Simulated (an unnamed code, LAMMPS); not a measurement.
# How settings change the result for amorphous polyacrylonitrile (as short chains C35N11H39) at 300 K (170 atoms)

Aim: see how far forces, energy, pressure and gap of amorphous polyacrylonitrile (as short chains C35N11H39) at 300 K (170 atoms) move when the settings change, and what each change costs. A setting counts as converged where the r.m.s. difference of forces stays under 1 % of the r.m.s. force.

Method: Kohn-Sham DFT, PBE+D3(BJ), PAW (set soft_2), plane waves, in the unnamed code.

Report form: the programs' logs are mostly left out.

## Step 1: The starting structure

The cell holds 170 atoms: 70 C, 22 N and 78 H. Cell: a = 12.033 Å, b = 12.033 Å, c = 12.033 Å, α = 90.0°, β = 90.0°, γ = 90.0°. 2 polyacrylonitrile chains of 11 units with methyl end groups placed at random, at 1.17 g/cm³; overlaps pushed apart, then 20 ps at 800 K with MMFF94 bonds, angles, torsions, charges and radii (Halgren, J. Comput. Chem. 17, 490 (1996)) in harmonic and 12-6 forms. Snapshot after 30 ps at 300 K and fixed volume.

What the set-up can't give: The network of contacts between molecules at the start is that of the classical potential that made the cell, and needn't be the one that DFT or experiment would give. The density was typed from a rule of thumb and may lie off the real one at this temperature. Only the Γ point is sampled, in a cell whose shortest periodic width is 12 Å.

## Step 2: How the cell was made

A classical potential supplies the starting structure, since it reaches far longer times than DFT.

This step: classical MD, MMFF94 bonds, angles, torsions, charges and radii (Halgren, J. Comput. Chem. 17, 490 (1996)) in harmonic and 12-6 forms; charges of ions scaled by 0.8 (LAMMPS 22 Jul 2025 - Update 4).

Contents of in.lmp:

```
# amorphous polyacrylonitrile
units real
atom_style full
boundary p p p
bond_style harmonic
angle_style harmonic
dihedral_style opls
improper_style harmonic
special_bonds lj 0 0 0.5 coul 0 0 0.75
read_data data.lmp
neigh_modify delay 0 every 1 check yes one 4000
comm_modify cutoff 12.0
timestep 0.5
thermo_style custom step time temp pe press density
thermo_modify norm yes
# push overlapping molecules apart
pair_style soft 2.6
pair_coeff * * 0.0
variable a equal ramp(1,60)
fix ad all adapt 1 pair soft a * * v_a
velocity all create 800 890132 mom yes dist gaussian
fix lim all nve/limit 0.03
fix lan all langevin 800 800 50 890133 zero yes
thermo 1000
run 3000 post no
unfix ad
pair_style lj/cut/coul/long 9.0
pair_modify mix arithmetic tail yes
pair_coeff 1 1 0.0678 3.3680   # C
pair_coeff 2 2 0.0678 3.5530   # C
pair_coeff 3 3 0.0721 3.3270   # N
pair_coeff 4 4 0.0216 2.5400   # H
kspace_style pppm 1.0e-4
thermo 100
# [... 16 lines left out ...]
compute msd all msd com yes
thermo 7500
fix md all nvt temp 300 300 100
run 30000 post no
print "== T300: mean square displacement over the hold $(c_msd[4]:%.2f) A^2"
unfix md
uncompute msd
write_dump all custom T300.dump id type xs ys zs modify sort id
```

Launch:

```
> lmp -in in.lmp -log none -nocite
```

The input also reads data.lmp (atoms, bonds and types; not printed here).

## Step 3: Plane-wave single point

This run is the reference for what follows, at a cutoff of 420 eV.

Contents of input.yaml:

```yaml
crystal:
  lattice:
    - [12.03282, 0.0, 0.0]
    - [0.0, 12.03282, 0.0]
    - [0.0, 0.0, 12.03282]
  atoms:
    - { symbol: C, position: [0.8422, 0.82161, 0.23676] }
    - { symbol: C, position: [0.88889, 0.94285, 0.23257] }
    - { symbol: C, position: [0.96467, 0.96891, 0.32748] }
    - { symbol: C, position: [0.90955, 0.92993, 0.4274] }
    - { symbol: "N", position: [0.86523, 0.90922, 0.51165] }
    - { symbol: C, position: [0.99108, 0.09202, 0.356] }
    - { symbol: C, position: [0.04419, 0.15719, 0.2594] }
    - { symbol: C, position: [0.96657, 0.167, 0.16119] }
    - { symbol: "N", position: [0.90572, 0.18394, 0.08952] }
    - { symbol: C, position: [0.0841, 0.27637, 0.28981] }
    - { symbol: C, position: [0.15731, 0.2728, 0.38978] }
    - { symbol: C, position: [0.09171, 0.29816, 0.4888] }
    - { symbol: "N", position: [0.03173, 0.31675, 0.56128] }
    - { symbol: C, position: [0.25777, 0.35494, 0.37488] }
    - { symbol: C, position: [0.22619, 0.46826, 0.42588] }
    - { symbol: C, position: [0.23741, 0.46836, 0.55006] }
    - { symbol: "N", position: [0.24761, 0.47783, 0.64472] }
    - { symbol: C, position: [0.31103, 0.5537, 0.37774] }
    - { symbol: C, position: [0.29011, 0.67288, 0.41677] }
    - { symbol: C, position: [0.1792, 0.71005, 0.38969] }
    - { symbol: "N", position: [0.08715, 0.73378, 0.3791] }
    - { symbol: C, position: [0.37839, 0.73762, 0.35787] }
    - { symbol: C, position: [0.39324, 0.85208, 0.4029] }
    - { symbol: C, position: [0.30696, 0.92723, 0.3602] }
    - { symbol: "N", position: [0.24293, 0.98132, 0.31096] }
    - { symbol: C, position: [0.51597, 0.88631, 0.38404] }
    - { symbol: C, position: [0.54856, 0.95118, 0.28497] }
    - { symbol: C, position: [0.52256, 0.88064, 0.18778] }
    - { symbol: "N", position: [0.49441, 0.82883, 0.11059] }
    - { symbol: C, position: [0.49846, 0.06584, 0.2659] }
    - { symbol: C, position: [0.56646, 0.14373, 0.20004] }
    - { symbol: C, position: [0.6612, 0.18287, 0.26919] }
    [... 132 atom lines left out ...]
    - { symbol: H, position: [0.13858, 0.24551, 0.89886] }
    - { symbol: H, position: [0.09191, 0.28494, 0.77167] }
    - { symbol: H, position: [0.28625, 0.33008, 0.80064] }
    - { symbol: H, position: [0.33712, 0.17224, 0.94196] }
    - { symbol: H, position: [0.42976, 0.19695, 0.82883] }
    - { symbol: H, position: [0.34699, 0.08457, 0.8199] }
kpoints:
  mp_grid: { grid: [1, 1, 1] }
hamiltonian:
  xc: pbe
  dispersion: d3bj
scf:
  occupations: { method: fixed }
output:
  forces: true
  stress: true
  populations: intrinsic
  dos:
    method: { smearing: { sigma: 0.15 } }
    de: 0.1
    projected: { site_lists: { C: [C], H: [H], "N": ["N"] } }
  eigenvalues: true
  write_density: true
  write_potential: true
  volumetric_format: npy
  elf: true
```

Launch:

```
> dft run input.yaml --threads 8 --pin off --max-ram 15872MiB --backend cpu --events-out ev --progress --plain --runs-dir out
```

Wall time 11 s (8 threads of Intel Xeon Platinum 8488C (Sapphire Rapids), shared host); peak memory 2.3 GiB; 72 s of CPU time.

The program notes that the exchange-correlation potential is rough where the density is thin.

Read from the output:

- free energy: -27249.7449 eV
- free energy per atom: -160.2926 eV/atom
- SCF cycles: 11
- pressure: 2.624 GPa
- r.m.s. force component: 0.9666 eV/Å
- longest force: 4.916 eV/Å
- Fermi energy: -1.154 eV
- gap (highest filled to lowest empty level): 5.208 eV

The r.m.s. force component of 0.97 eV/Å and the pressure of 2.6 GPa set the scale for the differences below.

## Step 4: Support functions high

With localised support functions most steps grow linearly with size, though the diagonalisation grows faster unless the density matrix is cut; this run measures error and cost at this size.

This step: Kohn-Sham DFT, PBE+D3(BJ), PAW (set soft_2), localised support functions (high) (unnamed code).

input.yaml, the sections that differ from step 3:

```yaml
scf:
  occupations: { method: fixed }
  eigensolver: { kind: { support_functions: { accuracy: high } } }
  max_iter: 150
output:
  forces: true
  stress: true
  populations: true
  dos:
    method: { smearing: { sigma: 0.1 } }
    de: 0.1
    projected: { site_lists: { C: [C], H: [H], "N": ["N"] } }
  eigenvalues: true
# crystal, kpoints, hamiltonian: as in step 3
```

The job ended after 2.2 min (8 threads; peak memory 5.6 GiB).

The program notes that the band table was not solved further than the SCF left it and it switched symmetry off.

Keys that differ from the reference: support_functions.accuracy = "high" and scf.max_iter = 150.

Forces differ from the reference by 6.5 meV/Å r.m.s., 0.68 % of their size, within a tolerance of 1 %; the energy by -3.8 meV/atom and the pressure by -0.034 GPa. It took 2.2 min and 19 cycles; the reference's time can't be set against it, since the two runs asked for unlike analyses.

## Step 5: Functional RPBE+D3(BJ)

This functional strengthens the gradient correction of exchange, which tends to weaken binding against PBE. Besides, the parameters of the dispersion term change with the functional.

This step: Kohn-Sham DFT, RPBE+D3(BJ), PAW (set soft_2), plane waves (unnamed code).

input.yaml, the sections that differ from step 4:

```yaml
hamiltonian:
  xc: rpbe
  dispersion: d3bj
scf:
  occupations: { method: fixed }
output:
  forces: true
  stress: true
  populations: true
  dos:
    method: { smearing: { sigma: 0.08 } }
    de: 0.1
    projected: { site_lists: { C: [C], H: [H], "N": ["N"] } }
  eigenvalues: true
# crystal, kpoints: as in step 4
```

Wall time 9.4 s (8 threads); peak memory 2.3 GiB.

Forces differ from the reference by 97 meV/Å r.m.s., 10.0 % of their size; the gap by +0.10 eV.

## Step 6: Cutoff 600 eV

The basis is enlarged, to see how much basis error the reference still holds. It goes from 420 to 600 eV.

This step: Kohn-Sham DFT, PBE+D3(BJ), PAW (set soft_2), plane waves (unnamed code).

input.yaml, the sections that differ from step 5:

```yaml
hamiltonian:
  xc: pbe
  dispersion: d3bj
output:
  forces: true
  stress: true
  populations: intrinsic
  dos:
    method: { smearing: { sigma: 0.1 } }
    de: 0.1
    projected: { site_lists: { C: [C], H: [H], "N": ["N"] } }
  eigenvalues: true
basis:
  ecutwfc: "600 eV"
# crystal, kpoints, scf: as in step 5
```

It took 15 s on 8 threads; peak memory 3.7 GiB.

Forces differ from the reference by 5.3 meV/Å r.m.s., 0.55 % of their size, within a tolerance of 1 %; the energy by -3.2 meV/atom and the pressure by -0.023 GPa.

## Step 7: Functional HSE06+D3(BJ)

HSE06 mixes in a quarter of exact exchange at short range, which counters self-interaction, at a higher cost. Besides, the parameters of the dispersion term change with the functional.

This step: Kohn-Sham DFT, HSE06+D3(BJ), PAW (set soft_2), plane waves (unnamed code).

Changes to input.yaml since step 6:

```diff
@@ -10,3 +10,3 @@
 hamiltonian:
-  xc: pbe
+  xc: hse06
   dispersion: d3bj
@@ -17,3 +17,3 @@
   stress: true
-  populations: intrinsic
+  populations: true
   dos:
@@ -23,3 +23 @@
   eigenvalues: true
-basis:
-  ecutwfc: "600 eV"
```

Run time: 2.5 min. Hardware: 8 threads; peak memory 5.8 GiB.

The program notes that the exchange threshold is loose for the stress and the SCF threshold is loose for the stress.

Forces differ from the reference by 448 meV/Å r.m.s., 46 % of their size; the pressure by -2.7 GPa and the gap by +1.4 eV. It took 2.5 min and 21 cycles; the reference's time can't be set against it, since the two runs asked for unlike analyses.

The run gave:

```
free energy                                      : -27247.8605 eV
free energy per atom                             : -160.2815 eV/atom
SCF cycles                                       : 21
pressure                                         : -0.08056 GPa
r.m.s. force component                           : 1.078 eV/Å
longest force                                    : 5.359 eV/Å
Fermi energy                                     : -2.043 eV
gap (highest filled to lowest empty level) : 6.637 eV
spilling of the projection                       : 0.01218
```

Length of the force by element and coordination:

```csv
element,coordination,atoms,mean length of the force (eV/Å),spread,least,most
C,all,70,2.05,1.15,0.378,5.36
C,2,22,2.12,1.32,0.547,5.36
C,4,48,2.01,1.05,0.378,5.14
H,all,78,1.03,0.528,0.207,3.27
N,all,22,1.87,1.07,0.202,3.98
```

Löwdin charges by element and coordination (they lack the spilled electrons, 0.034 e an atom on average):

```csv
element,coordination,atoms,mean charge (e),spread,least,most
C,all,70,-0.0808,0.205,-0.456,0.236
C,2,22,0.201,0.0151,0.177,0.236
C,4,48,-0.210,0.091,-0.456,-0.116
H,all,78,0.206,0.0215,0.151,0.258
N,all,22,-0.213,0.0217,-0.270,-0.182
```

States in the cell by windows of 1 eV, zero at the Fermi level; the larger projections on atomic orbitals stand beside the total:

```csv
from (eV),to (eV),total,C p,N p,H s,C s
-10,-9,11.0,5.0,0.0,2.1,3.6
-9,-8,6.7,3.4,0.0,1.4,1.5
-8,-7,15.9,11.2,0.2,2.5,1.3
-7,-6,24.0,17.6,0.4,3.5,1.8
-6,-5,22.2,16.5,0.6,3.2,1.4
-5,-4,34.4,23.1,2.3,6.1,1.8
-4,-3,49.7,27.3,8.1,9.5,1.9
-3,-2,65.5,26.5,22.5,8.2,0.9
-2,-1,75.1,35.1,28.7,7.7,0.7
-1,0,37.9,19.0,13.7,4.4,0.3
0,1,0.6,0.3,0.2,0.1,0.0
1,5,0.0,0.0,0.0,0.0,0.0
```

With fixed occupations the program's Fermi level is the highest filled level; weight inside the gap is the broadening of levels at its edges.

Between -19 and -10 eV lie 125 more states.

The levels nearest the highest filled one (over half full), pooled over k-points and spins:

```csv
level less the highest filled one (eV),occupation
-0.490,2
-0.361,2
-0.311,2
-0.225,2
-0.121,2
0,2
6.64,0
6.97,0
7.11,0
7.17,0
7.18,0
7.24,0
```

## Step 8: What each setting buys

Each row is set against the plane-wave reference (Kohn-Sham DFT, PBE+D3(BJ), PAW (set soft_2), plane waves; r.m.s. force component 0.967 eV/Å). Energies are set beside the reference only for runs with its functional, potentials and electron count. The program adds a Pulay correction for the finite basis to its stress, so pressure follows the cutoff otherwise than in a code without one. Times are for 8 threads of Intel Xeon Platinum 8488C (Sapphire Rapids), shared host. The reference's time includes ELF and grids, which some other runs skip.

```csv
run,"Δ force, r.m.s. (meV/Å)",share of r.m.s. force (%),Δ energy (meV/atom),Δ pressure (GPa),Δ gap (eV),cycles,time,host memory (GiB)
reference,-,-,-,-,-,11,11 s,2.3
support functions high,6.53,0.675,-3.78,-0.0343,0,19,2.2 min,5.6
functional RPBE+D3(BJ),96.6,9.99,-,-0.0167,0.101,11,9.4 s,2.3
cutoff 600 eV,5.34,0.553,-3.18,-0.0226,0,11,15 s,3.7
functional HSE06+D3(BJ),448,46.3,-,-2.70,1.43,21,2.5 min,5.8
```

## Step 9: What the reference run shows

With the settings judged, the reference run is read for its physics.

Neighbours are counted within 1.34 Å (H-C), 1.85 Å (C-C), 1.62 Å (C-N).

Length of the force by element and coordination:

```csv
element,coordination,atoms,mean length of the force (eV/Å),spread,least,most
C,all,70,1.87,1.02,0.202,4.92
C,2,22,1.74,1.00,0.202,3.88
C,4,48,1.93,1.02,0.371,4.92
H,all,78,1.03,0.598,0.303,3.47
N,all,22,1.24,0.831,0.270,3.21
```

Intrinsic-atomic-orbital charges by element and coordination:

```csv
element,coordination,atoms,mean charge (e),spread,least,most
C,all,70,-0.134,0.208,-0.526,0.183
C,2,22,0.149,0.0138,0.128,0.183
C,4,48,-0.264,0.0967,-0.526,-0.165
H,all,78,0.194,0.0201,0.143,0.243
N,all,22,-0.262,0.02,-0.311,-0.232
```

Density of states as counts of states in windows of 1 eV (from the Fermi level), total and the larger projections:

```csv
from (eV),to (eV),total,C p,N p,H s,C s
-14,-13,13.3,4.1,0.1,1.5,6.7
-13,-12,8.9,3.2,0.0,0.9,4.4
-12,-11,3.6,1.3,0.0,0.4,1.8
-11,-10,13.7,4.5,0.0,2.7,6.2
-10,-9,23.5,10.2,0.0,4.3,8.2
-9,-8,10.3,4.7,0.0,1.9,3.4
-8,-7,9.6,5.6,0.1,1.9,1.7
-7,-6,21.4,15.5,0.2,3.3,1.7
-6,-5,27.5,20.7,0.5,3.8,1.8
-5,-4,26.0,18.7,0.9,4.3,1.5
-4,-3,46.3,29.6,3.9,9.2,2.2
-3,-2,58.8,28.4,14.1,10.4,1.6
-2,-1,89.9,36.1,37.2,7.9,0.8
-1,0,50.6,24.3,18.8,5.9,0.4
0,1,1.9,1.0,0.6,0.2,0.0
1,5,0.0,0.0,0.0,0.0,0.0
```

With fixed occupations the program's Fermi level is the highest filled level; weight inside the gap is the broadening of levels at its edges.

Between -17 and -14 eV lie 63 more states.

The levels nearest the highest filled one (over half full), pooled over k-points and spins:

```csv
level less the highest filled one (eV),occupation
-0.428,2
-0.318,2
-0.267,2
-0.210,2
-0.115,2
0,2
5.21,0
5.48,0
5.59,0
5.67,0
5.69,0
5.71,0
```

ELF in the bc plane at fractional x = 0.297, with atoms of C and H and N within 0.2 Å of it. It is the smooth field of the valence electrons, not physical close to the nuclei.

Ten even steps from '0' (0.00 × 1e-1) to '9' (9.96 × 1e-1), each cell a mean:
```
0002898301355542000122101688720000
0003799720001100000010000111000000
0134677521121000000000158753465200
0488767865798500000000599986899610
0588668857999710000000378852687400
0122125646898301342000013543553100
0000036887431037887300001345310000
0001365347510278888400000011000000
0002577557510367776400000000000000
0014674577400367776300000000000000
0015885576200367765102676200000000
0004899973000135541017999600000000
0001355411464113332136898500011111
4200000004999534576577325410135565
7420000004887543573278546520266457
7631000002577631366665444320155358
7641000003899950289983013441036788
6520000002799950289971004651014666
3100000000133310013210000110001234
0000000001111100000000001454100000
0000000146666542000121003887300000
0000000368778764102566312554200000
0000000268668656213798522577520000
0000231036778665202576412899950000
```
Columns run along b (12.0 Å), rows up along c (12.0 Å). Atoms in or near the plane, at fractional coordinates: C at (0.55, 0.38), C at (0.67, 0.42), C at (0.93, 0.36), H at (0.36, 0.29), H at (0.55, 0.29), H at (0.68, 0.51), C at (0.80, 0.79), C at (0.22, 0.66), N at (0.19, 0.57), H at (0.73, 0.84), H at (0.33, 0.80).

Valence density in the bc plane at fractional x = 0.297, with atoms of C and H and N within 0.2 Å of it. It is the smooth field of the valence electrons, not physical close to the nuclei.

Ten even steps from '0' (0.0 e/Å³) to '9' (3.5 e/Å³), each cell a mean:
```
0000000000000000000000000010000000
0000011000000000000000000000000000
0000112100000000000000000100000000
0001123321110000000000003432210000
0000113444431000000000001455420000
0000001343210000000000000234310000
0000001342100000000000000011100000
0000013442000001210000000000000000
0000025752000012321000000000000000
0000149951000002210000000000000000
0000159831000001110000000000000000
0000013210000001100000241000000000
0000000000000000000001352000000000
0000000000243111122223553100001110
0000000000244211134444443100012332
2000000000133200024421111100013565
2100000000024200014410000000001344
1000000000012100001100000000000011
0000000000000000000000000000000000
0000000000000000000000000000000000
0000000000010000000000000000000000
0000000001454310000111100000000000
0000000002688531000233100010000000
0000000001234321000122100121000000
```
Columns run along b (12.0 Å), rows up along c (12.0 Å). Atoms in or near the plane, at fractional coordinates: C at (0.55, 0.38), C at (0.67, 0.42), C at (0.93, 0.36), H at (0.36, 0.29), H at (0.55, 0.29), H at (0.68, 0.51), C at (0.80, 0.79), C at (0.22, 0.66), N at (0.19, 0.57), H at (0.73, 0.84), H at (0.33, 0.80).

Mean intrinsic-atomic-orbital charges: C -0.13, H +0.19, N -0.26 e.

(Continued in part 2 of 2.)

[Logs are printed without paths, hosts, clocks, repeated set-up lines and the standing remarks that a program may print on its own settings, such as how far it seeks lower states.]

[Hosts, paths, dates, database ids (printed as entryN), source tags and the programs' standing remarks are cut or masked in the printed files.]

[The MMFF94 radii named for the starting cell were scaled by 0.96; in molecules described by MMFF94, hydrogen bound to N, O or S took a small fixed 12-6 site in their place.]
